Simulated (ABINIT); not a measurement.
# CsI (Pm-3m): G0W0 with ABINIT, start to end

Wanted: ground state, empty states, screening and self-energy for CsI (Pm-3m).

Calculated with ABINIT 10.8.3; PBE and many-body steps on it, plane waves.

Report form: the programs' logs are mostly left out.

### Step 1. Starting point

It takes space group Pm-3m (No. 221, cubic). Conventional cell: a = 4.567 Å, b = 4.567 Å, c = 4.567 Å, α = 90.00°, β = 90.00°, γ = 90.00°. Nearest to Cs lie 8 I at 3.95 Å. Nearest to I lie 8 Cs at 3.95 Å. Farther neighbours and most contacts between anions are not listed.

Coordinates:

```cif
data_structure
_symmetry_space_group_name_H-M 'P 1'
_symmetry_Int_Tables_number 1
_cell_length_a 4.5667
_cell_length_b 4.5667
_cell_length_c 4.5667
_cell_angle_alpha 90.000
_cell_angle_beta 90.000
_cell_angle_gamma 90.000
_cell_volume 95.24
loop_
_atom_site_label
_atom_site_type_symbol
_atom_site_fract_x
_atom_site_fract_y
_atom_site_fract_z
_atom_site_occupancy
Cs1 Cs 0.00000 0.00000 0.00000 1
I2 I 0.50000 0.50000 0.50000 1
```

The cell and positions come from the Crystallography Open Database and are kept as given unless a step says otherwise. Spin-orbit coupling is left out unless a step names it.

### Step 2. Ground state

This step: ABINIT 10.8.3; DFT, PBE, plane waves, norm-conserving pseudopotentials.

The ground-state density comes first.

The input, run.abi:

```
acell 3*1.0 Angstrom
rprim 
  4.566700000000 0.000000000000 0.000000000000
  0.000000000000 4.566700000000 0.000000000000
  0.000000000000 0.000000000000 4.566700000000
ntypat 2
znucl 55 53
natom 2
typat 1 2
xred 
  0.000000000000 0.000000000000 0.000000000000
  0.500000000000 0.500000000000 0.500000000000
pp_dirpath "pseudos"
pseudos "Cs.upf, I.upf"
ecut 31
ngkpt 4 4 4
nshiftk 1
shiftk 0 0 0
kptopt 1
chksymbreak 0
nband 13
occopt 1
tolvrs 1e-10
nstep 60
prtwf 0
optforces 0
optstress 0
indata_prefix "in"
outdata_prefix "out"
tmpdata_prefix "tmp"
```

On the command line:

```sh
$ OMP_NUM_THREADS=1 mpirun -n 4 abinit run.abi > log
```

Elapsed: 11 s, on 4 MPI ranks of Arm Neoverse V1, shared host; peak memory 0.31 GiB; 44 s of CPU time.

This step gave:

```yaml
total_energy: -991.2162 eV
gap: 3.883 eV
k_of_the_valence_top: 0.5, 0.5, 0
k_of_the_conduction_bottom: 0, 0, 0
least_direct_gap: 3.969 eV
```

The gap is indirect, with the least direct gap 0.09 eV higher.

### Step 3. Empty states on the mesh, 4×4×4 mesh, 210 bands

The sums over transitions need many empty states on a uniform mesh; this step solves for them.

run.abi: that of step 2 with these lines changed.

```diff
@@ -20,9 +20,10 @@
 chksymbreak 0
-nband 13
-occopt 1
-tolvrs 1e-10
+iscf -2
+irdden 1
+istwfk *1
+nband 210
+nbdbuf 18
+tolwfr 1e-09
 nstep 60
-prtwf 0
-optforces 0
-optstress 0
+prtvol 0
 indata_prefix "in"
```

Wall time 2.4 min (4 MPI ranks); peak memory 0.49 GiB.

This step gave:

| Quantity | Value |
| --- | --- |
| gap | 3.883 eV |
| k of the valence top | 0.5, 0.5, 0 |
| k of the conduction bottom | 0, 0, 0 |
| least direct gap | 3.969 eV |
| k points computed | 10 |
| lowest point of the top converged band, above the valence top | 82.4663 eV |

On this mesh the gap is 3.883 eV.

### Step 4. Screening, 4×4×4 mesh, 192 bands, screening to 149.7 eV

The RPA dielectric matrix is built and inverted for each q.

This step: RPA screening on PBE, plane waves, norm-conserving pseudopotentials.

run.abi: that of step 3 with these lines changed.

```diff
@@ -20,10 +20,11 @@
 chksymbreak 0
-iscf -2
-irdden 1
 istwfk *1
-nband 210
-nbdbuf 18
-tolwfr 1e-09
-nstep 60
-prtvol 0
+occopt 1
+irdwfk 1
+optdriver 3
+nband 192
+ecuteps 5.5
+inclvkb 2
+awtr 1
+symchi 1
 indata_prefix "in"
```

Run time: 81 s. Hardware: 4 MPI ranks; peak memory 1.7 GiB; 5.4 min of CPU time.

Numbers from this step:

| Quantity | Value |
| --- | --- |
| ε∞ with local fields, on this mesh, along the program's q direction | 3.123 |
| the same without local fields | 3.803 |
| plasma frequency | 15.22 eV |
| plane waves in the screening matrix | 389 |

Local fields lower ε∞ by 18 %.

### Step 5. Self-energy, 4×4×4 mesh, 192 bands, screening to 149.7 eV

The self-energy is evaluated for the states that the input lists, and the levels follow from it, in one-shot runs by the linearised quasiparticle equation.

This step: G0W0 on PBE, plane waves, norm-conserving pseudopotentials.

run.abi: that of step 4 with these lines changed.

```diff
@@ -23,8 +23,17 @@
 irdwfk 1
-optdriver 3
+optdriver 4
 nband 192
+gwcalctyp 0
+ecutsigx 31
+symsigma 1
+nkptgw 2
+kptgw 
+  0.5000000000 0.5000000000 0.0000000000
+  0.0000000000 0.0000000000 0.0000000000
+bdgw 
+  6 10
+  6 11
 ecuteps 5.5
-inclvkb 2
-awtr 1
-symchi 1
+irdscr 1
+ppmodel 1
 indata_prefix "in"
```

Wall time 55 s (4 MPI ranks); peak memory 1.9 GiB.

Numbers from this step:

```
G0W0 gap on the points computed              : 5.659 eV
starting gap on the mesh                     : 3.883 eV
k of the valence top                         : 0.5, 0.5, 0
k of the conduction bottom                   : 0, 0, 0
Z at the valence top                         : 0.801
Z at the conduction bottom                   : 0.844
least direct G0W0 gap on the computed points : 5.757 eV
```

The gap on the mesh goes from 3.88 eV to 5.66 eV, a correction of +1.78 eV.

Limits: finite bands, cutoff and mesh; no spin-orbit coupling. v1 is the top filled band, c1 the lowest empty one. The levels before and after the correction (eV, zero at the valence-band top of each column):

```tsv
	conduction bottom	valence top
Kohn-Sham	3.88	0.00
G0W0	5.66	0.00
```

```tsv
	level	energy (eV)
Kohn-Sham	(0.5 0.5 0) v3-v2	-0.856
Kohn-Sham	(0.5 0.5 0) v1	0.000
Kohn-Sham	(0.5 0.5 0) c1	4.255
Kohn-Sham	(0.5 0.5 0) c2	4.933
Kohn-Sham	Γ v3-v1	-0.086
Kohn-Sham	Γ c1	3.883
Kohn-Sham	Γ c2-c3	4.194
G0W0	(0.5 0.5 0) v3-v2	-0.970
G0W0	(0.5 0.5 0) v1	0.000
G0W0	(0.5 0.5 0) c1	6.062
G0W0	(0.5 0.5 0) c2	6.863
G0W0	Γ v3-v1	-0.098
G0W0	Γ c1	5.659
G0W0	Γ c2-c3	6.024
```

### Step 6. Where the time went

Times are wall times on 4 MPI ranks of Arm Neoverse V1, shared host, good to a factor of about two.

```tsv
step	time	share	memory (GiB)
ground state	11 s	4 %	0.31
empty states on the mesh	2.4 min	50 %	0.49
screening	81 s	28 %	1.7
self-energy	55 s	19 %	1.9
```

### Step 7. Outcome

| Quantity | Value |
| --- | --- |
| PBE gap | 3.88 eV, indirect |
| G0W0 gap on the mesh | 5.66 eV |
| GW settings | 4×4×4 mesh, 192 bands, screening to 149.7 eV, Godby-Needs plasmon pole |
| known limits | not at the basis limit; no spin-orbit coupling |

**Reading.** G0W0 moves the gap on the mesh from 3.88 eV to 5.66 eV (+1.78 eV), with Z of 0.80 and 0.84 at the edges. Local fields lower the RPA ε∞ on this mesh from 3.80 to 3.12. Only 2 of the mesh's irreducible points were corrected, so a valley elsewhere could overtake. The dearest step here is «empty states on the mesh». Bands and cutoff are finite, so the gap is not at the basis limit. The miss can reach some tenths of an eV and take either sign; the mesh is an error of its own. In the G0W0 run levels were corrected at 2 k points alone, so a gap called «on the mesh» is the least over those, and an edge elsewhere would be missed. The many-body steps are scalar-relativistic: spin-orbit coupling is not in them.

[Paths, hosts, dates, memory and timing lines, banners, echoed tables and standing remarks are left out of the program output.]

[Logs are printed without paths, hosts, clocks, repeated set-up lines and the standing remarks that a program may print on its own settings, such as how far it seeks lower states.]

[Runs of the session that timed out or met a known fault of the program may be left out.]

[Hosts, paths, dates, database ids (printed as entryN), source tags and the programs' standing remarks are cut or masked in the printed files.]

[G0W0 gaps are taken among the corrected bands and points alone; a level outside them can change the order at an edge.]

[Where the unnamed code stands beside ABINIT at settings called matched, ABINIT's density can come from a denser mesh and the files from another edition; pairs whose starting gaps differed by over 0.03 eV were left out, so agreement reads better than it is.]
